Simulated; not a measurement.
```cif
data_mgzn7o8
_symmetry_space_group_name_H-M 'P3m1'
_symmetry_Int_Tables_number 156
_cell_length_a 6.4730
_cell_length_b 6.4730
_cell_length_c 5.2026
_cell_angle_alpha 90.000
_cell_angle_beta 90.000
_cell_angle_gamma 120.000
_cell_volume 188.78
loop_
_atom_site_label
_atom_site_type_symbol
_atom_site_symmetry_multiplicity
_atom_site_Wyckoff_symbol
_atom_site_fract_x
_atom_site_fract_y
_atom_site_fract_z
_atom_site_occupancy
Mg1 Mg 1 a 0.00000 0.00000 0.50030 1
Zn1 Zn 3 d 0.49925 0.99850 0.49780 1
Zn2 Zn 3 d 0.16694 0.83306 0.00063 1
Zn3 Zn 1 c 0.66667 0.33333 0.99861 1
O1 O 1 a 0.00000 0.00000 0.88047 1
O2 O 1 c 0.66667 0.33333 0.37945 1
O3 O 3 d 0.00010 0.50005 0.87900 1
O4 O 3 d 0.16623 0.83377 0.38029 1
_calc_subject 'MgZn7O8 (P3m1) as a reference phase'
_calc_method 'plane-wave PAW DFT, PBEsol; relaxation of a reference phase for chemical potentials; PAW set soft_1'
_calc_program 'unnamed code'
_calc_settings 'cutoff 420 eV, 5×5×5 k-mesh, smearing width 0.01 eV, PAW set soft 1'
_calc_cost '1 run, 35 s in all on 4 threads of Arm Neoverse V1, shared host (the runs of this entry)'
_calc_formation_energy_from_mg_hcp_zn_hcp_and_o_o2_molecule '-1.618 eV/atom'
_calc_volume_per_atom_start_and_end '11.86 and 11.80 Å³'
_calc_cell_vectors_at_the_end_lengths '6.473, 6.473, 5.203 Å'
```

[Logs are printed without paths, hosts, clocks, repeated set-up lines and the standing remarks that a program may print on its own settings, such as how far it seeks lower states.]

[Hosts, paths, dates, database ids (printed as entryN), source tags and the programs' standing remarks are cut or masked in the printed files.]
